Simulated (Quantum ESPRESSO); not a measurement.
# Near-edge structure at the C K edge of Y2C (R-3m), part 2 of 4

Aim: the near-edge shape at the C K edge of Y2C (R-3m), and what the core hole does to it.

Quantum ESPRESSO 7.5; X-ray absorption near-edge structure, plane-wave PAW LDA, one-electron final states by a Lanczos continued fraction.

So far. Step 2 (The field without a hole): The mesh shows no gap, so the system is treated as a metal and the core electron is put at the Fermi level (neutral cell). Step 3 (Spectrum without a core hole, C atom 3): Main maxima below 24 eV (height): 7.1 eV (2.30), 11.4 eV (1.45), 12.4 eV (1.45), 16.4 eV (0.75), 18.6 eV (0.74) and 23.9 eV (1.19). A K edge sees empty p states on the absorber.

**6. The atom with a core hole**

Level of this step: all-electron atom with a core hole and its PAW potential, LDA, scalar-relativistic (Quantum ESPRESSO).

The final state has one core electron fewer, so a PAW data set is made for an atom with that hole.

Input file C.lda-n-kjpaw-1sch.ld1.in:

```
&input
   title='C', zed=6., rel=1, iswitch=3, dft='PZ',
   config='1s1 2s2 2p3'
/
&inputp
   file_pseudopw='C.lda-n-kjpaw-1sch.UPF', author='',
   lpaw=.true.,
   pseudotype=3,
   lloc=-1,
   rcloc=0.9,
   which_augfun='PSQ',
   rmatch_augfun_nc=.true.,
   nlcc=.true.,
   new_core_ps=.true.,
   rcore=0.7,
   tm=.true.,
   zval=5,
   lgipaw_reconstruction=.true., use_paw_as_gipaw=.true.
/
4
2S  1  0  2.00  0.00  1.00  1.20  0.0
2S  1  0  0.00  3.00  1.00  1.20  0.0
2P  2  1  3.00  0.00  0.90  1.40  0.0
2P  2  1  0.00  0.05  0.90  1.40  0.0
```

The run is started by

```console
ld1.x < C.lda-n-kjpaw-1sch.ld1.in > C.lda-n-kjpaw-1sch.ld1.out
```

What it wrote:

```text
     [... banner and references ...]
PAW data will be used for GIPAW calculation
     --------------------------- All-electron run ----------------------------

     C
     scalar relativistic calculation

     atomic number is  6.00
     dft =PZ   lsd =0 sic =0 latt =0  beta=0.20 tr2=1.0E-14
     Exchange-correlation= PZ
                           (   1   1   0   0   0   0   0)
     mesh =1073 r(mesh) = 100.30751 a.u. xmin = -7.00 dx = 0.01250
     1 Ry =  13.60569312 eV, c = 137.03599908

     n l     nl                  e(Ry)          e(Ha)          e(eV)
     1 0     1S 1( 1.00)       -23.2328       -11.6164      -316.0979
     2 0     2S 1( 2.00)        -1.1818        -0.5909       -16.0797
     2 1     2P 1( 3.00)        -0.5717        -0.2859        -7.7784

     final scf error:  6.3E-15 reached in  32 iterations

     Etot =     -53.774043 Ry,     -26.887022 Ha,    -731.633133 eV

     Ekin =      53.372641 Ry,      26.686321 Ha,     726.171780 eV
     Encl =    -128.611913 Ry,     -64.305957 Ha,   -1749.854222 eV
     Eh   =      28.740609 Ry,      14.370304 Ha,     391.035902 eV
     Exc  =      -7.275380 Ry,      -3.637690 Ha,     -98.986593 eV

     normalization and overlap integrals

     s(1S/1S) =  1.000000  <r> =   0.2594  <r2> =    0.0906  r(max) =   0.1688
     s(1S/2S) = -0.000134
     s(2S/2S) =  1.000000  <r> =   1.4319  <r2> =    2.4901  r(max) =   1.1005
     s(2P/2P) =  1.000000  <r> =   1.4619  <r2> =    2.8072  r(max) =   0.9712

     ------------------------ End of All-electron run ------------------------

     --------------------- Generating PAW atomic setup --------------------

      Generating local potential from pseudized AE potential:
      Matching radius rcloc =   0.9000

[...]
(   1   1   0   0   0   0   0)
     mesh =1073 r(mesh) = 100.30751 a.u. xmin = -7.00 dx = 0.01250
     1 Ry =  13.60569312 eV, c = 137.03599908

     n l     nl                  e(Ry)          e(Ha)          e(eV)
[...]
final scf error:  6.3E-15 reached in  32 iterations

     Etot =     -53.774043 Ry,     -26.887022 Ha,    -731.633133 eV

     Ekin =      53.372641 Ry,      26.686321 Ha,     726.171780 eV
     Encl =    -128.611913 Ry,     -64.305957 Ha,   -1749.854222 eV
     Eh   =      28.740609 Ry,      14.370304 Ha,     391.035902 eV
     Exc  =      -7.275380 Ry,      -3.637690 Ha,     -98.986593 eV

     normalization and overlap integrals

     s(1S/1S) =  1.000000  <r> =   0.2594  <r2> =    0.0906  r(max) =   0.1688
     s(1S/2S) = -0.000134
     s(2S/2S) =  1.000000  <r> =   1.4319  <r2> =    2.4901  r(max) =   1.1005
     s(2P/2P) =  1.000000  <r> =   1.4619  <r2> =    2.8072  r(max) =   0.9712

     ------------------------ End of All-electron run ------------------------

     ---------------------- Testing the pseudopotential ----------------------

     C
     scalar relativistic calculation

     atomic number is  6.00   valence charge is  5.00
     dft = SLA  PZ   NOGX NOGC   lsd =0 sic =0 latt =0  beta=0.20 tr2=1.0E-14
     mesh =1073 r(mesh) = 100.30751 xmin = -7.00 dx = 0.01250

     n l     nl             e AE (Ry)        e PS (Ry)    De AE-PS (Ry)
     1 0     2S   1( 2.00)       -1.18184       -1.18185        0.00001
     2 1     2P   1( 3.00)       -0.57170       -0.57171        0.00000

     eps = 2.8E-17  iter =  4

     Etot =     -53.774043 Ry,     -26.887022 Ha,    -731.633133 eV
     Etotps =   -21.421566 Ry,     -10.710783 Ha,    -291.455247 eV

     Ekin =      19.252164 Ry,       9.626082 Ha,     261.939038 eV
     Encl =     -49.305716 Ry,     -24.652858 Ha,    -670.838446 eV
     Ehrt =      15.907365 Ry,       7.953682 Ha,     216.430725 eV
     Ecxc =      -7.275378 Ry,      -3.637689 Ha,     -98.986565 eV
     (Ecc =      -0.299787 Ry,      -0.149894 Ha,      -4.078811 eV)

     ---------------------- End of pseudopotential test ----------------------
```

Run time: 0.77 s. Hardware: 1 MPI rank of Intel Xeon Platinum 8488C (Sapphire Rapids), shared host; peak memory 0.12 GiB.

Removing the core electron and adding it to the valence shell costs the free atom 287.2 eV.

**7. Supercell with XCH, C atom 3**

The holes are 6.3 Å apart. The excited electron is kept in the cell, where it fills the lowest empty states and screens the hole.

Input file scf.in:

```
&control
   calculation='scf', prefix='x', pseudo_dir='../pp', outdir='tmp', tprnfor=.true.
/
&system
   ibrav=0, nat=9, ntyp=3, nbnd=49
   ecutwfc=43, ecutrho=400
   occupations='smearing', smearing='mv', degauss=0.015
/
&electrons
   conv_thr=9.0e-08, electron_maxstep=120
   mixing_beta=0.5
/
ATOMIC_SPECIES
Y 1.0 Y.lda-spn-kjpaw.UPF
C0 1.0 C.lda-n-kjpaw-1sch.UPF
C 1.0 C.lda-n-kjpaw.UPF
CELL_PARAMETERS angstrom
  -5.43724500 -3.13919486 0.00000000
  5.43724500 -3.13919486 0.00000000
  1.81241500 1.04639829 5.98800000
ATOMIC_POSITIONS crystal
Y    0.74207000 0.00000000 0.22621000
Y    0.40873667 0.33333333 0.22621000
Y    0.07540333 0.66666667 0.22621000
Y    0.25793000 0.00000000 0.77379000
Y    0.92459667 0.33333333 0.77379000
Y    0.59126333 0.66666667 0.77379000
C0   0.00000000 0.00000000 0.00000000
C    0.66666667 0.33333333 0.00000000
C    0.33333333 0.66666667 0.00000000
K_POINTS automatic
5 5 4 0 0 0
```

The run is started by

```console
OMP_NUM_THREADS=1 mpirun --oversubscribe --bind-to none -np 4 pw.x -nk 4 -in scf.in > scf.out
```

What it wrote:

```text
     [... banner and references ...]
[banner, memory and clock lines left out]
using ibrav=0 with symmetry is DISCOURAGED, use correct ibrav instead

     G-vector sticks info

     bravais-lattice index     =            0
     lattice parameter (alat)  =      11.8644  a.u.
     unit-cell volume          =    1379.4487 (a.u.)^3
     number of atoms/cell      =            9
     number of atomic types    =            3
     number of electrons       =        79.00
     number of Kohn-Sham states=           49
     kinetic-energy cutoff     =      43.0000  Ry
     charge density cutoff     =     400.0000  Ry
     scf convergence threshold =      9.0E-08
     mixing beta               =       0.5000
     number of iterations used =            8  plain     mixing
     Exchange-correlation= SLA  PZ   NOGX NOGC
                           (   1   1   0   0   0   0   0)

     celldm(1)=  11.864437  celldm(2)=   0.000000  celldm(3)=   0.000000
     celldm(4)=   0.000000  celldm(5)=   0.000000  celldm(6)=   0.000000

     crystal axes: (cart. coord. in units of alat)
               a(1) = (  -0.866025  -0.500000   0.000000 )
               a(2) = (   0.866025  -0.500000   0.000000 )
               a(3) = (   0.288675   0.166667   0.953748 )

     reciprocal axes: (cart. coord. in units 2 pi/alat)
               b(1) = ( -0.577350 -1.000000  0.349498 )
               b(2) = (  0.577350 -1.000000  0.000000 )
               b(3) = (  0.000000  0.000000  1.048495 )

     ../pp/Y.lda-spn-kjpaw.UPF
     Pseudo is Projector augmented-wave + core cor, Zval = 11.0
     Shape of augmentation charge: PSQ
     Using radial grid of 1223 points,  6 beta functions with:
[...]
Davidson diagonalization with overlap
     ethr =  1.79E-09,  avg # of iterations =  5.0

     End of self-consistent calculation

          k = 0.0000 0.0000 0.0000 (  6577 PWs)   bands (ev):

   -32.3671 -32.2942 -32.2865 -32.2864 -32.2792 -32.2781 -12.7807 -12.6629
   -12.6401 -12.5967 -12.5913 -12.5821 -12.5664 -12.4473 -12.4126 -12.2861
   -12.2807 -12.2629 -12.2434 -12.2257 -12.2224 -12.1565 -12.1561 -12.1414
    -1.0502   0.8380   1.3170   5.8061   6.3072   6.3456   7.3904   7.3920
     7.4554   7.7281   8.0380   8.0565   8.2561   9.6664   9.6690  10.1248
    10.1352  10.7041  10.9503  11.3982  11.5057  11.6271  11.6277  11.7810
    12.5208

     [... bands of 32 further k-points ...]

     the Fermi energy is     9.7265 ev

!    total energy              =   -1707.62006358 Ry
     total all-electron energy =    -40785.042737 Ry
     estimated scf accuracy    <       0.00000005 Ry
     smearing contrib. (-TS)   =      -0.00072130 Ry
     internal energy E=F+TS    =   -1707.61934228 Ry

     The total energy is F=E-TS. E is the sum of the following terms:
     one-electron contribution =    -129.43792333 Ry
     hartree contribution      =      97.87472870 Ry
     xc contribution           =    -121.18709090 Ry
     ewald contribution        =    -381.02021008 Ry
     one-center paw contrib.   =   -1173.84884667 Ry

     convergence has been achieved in  15 iterations

     Forces acting on atoms (cartesian axes, Ry/au):

     atom    1 type  1   force =    -0.00736756   -0.00425366   -0.02504526
     atom    2 type  1   force =     0.00002453    0.00837646   -0.02410691
     atom    3 type  1   force =     0.00726649   -0.00416699   -0.02410691
[...]
atom    8 type  3   force =     0.00018667   -0.00032333    0.00000000
     atom    9 type  3   force =    -0.00018667    0.00032333   -0.00000000

     Total force =     0.063283     Total SCF correction =     0.000357

     XML data file, charge density, pseudopotentials, collected wavefunctions
```

Elapsed: 73 s, on 4 MPI ranks; peak memory 0.35 GiB.

Energy with the hole: -554908.775 eV, cores included.

(Part 2 of 4 ends here.)

[Banner, clock and machine lines of the logs are left out without a mark of their own.]

[Logs are printed without paths, hosts, clocks, repeated set-up lines and the standing remarks that a program may print on its own settings, such as how far it seeks lower states.]

[Hosts, paths, dates, database ids (printed as entryN), source tags and the programs' standing remarks are cut or masked in the printed files.]

[Lists of maxima count a maximum above −3 eV only where it reaches 4 % of the highest in the window and stands out from its surroundings by 2 % of it (1.5 % where it reaches 55 %); shoulders and weaker maxima are passed over, and of the rest the first, up to two pre-edge ones and the few strongest are named.]
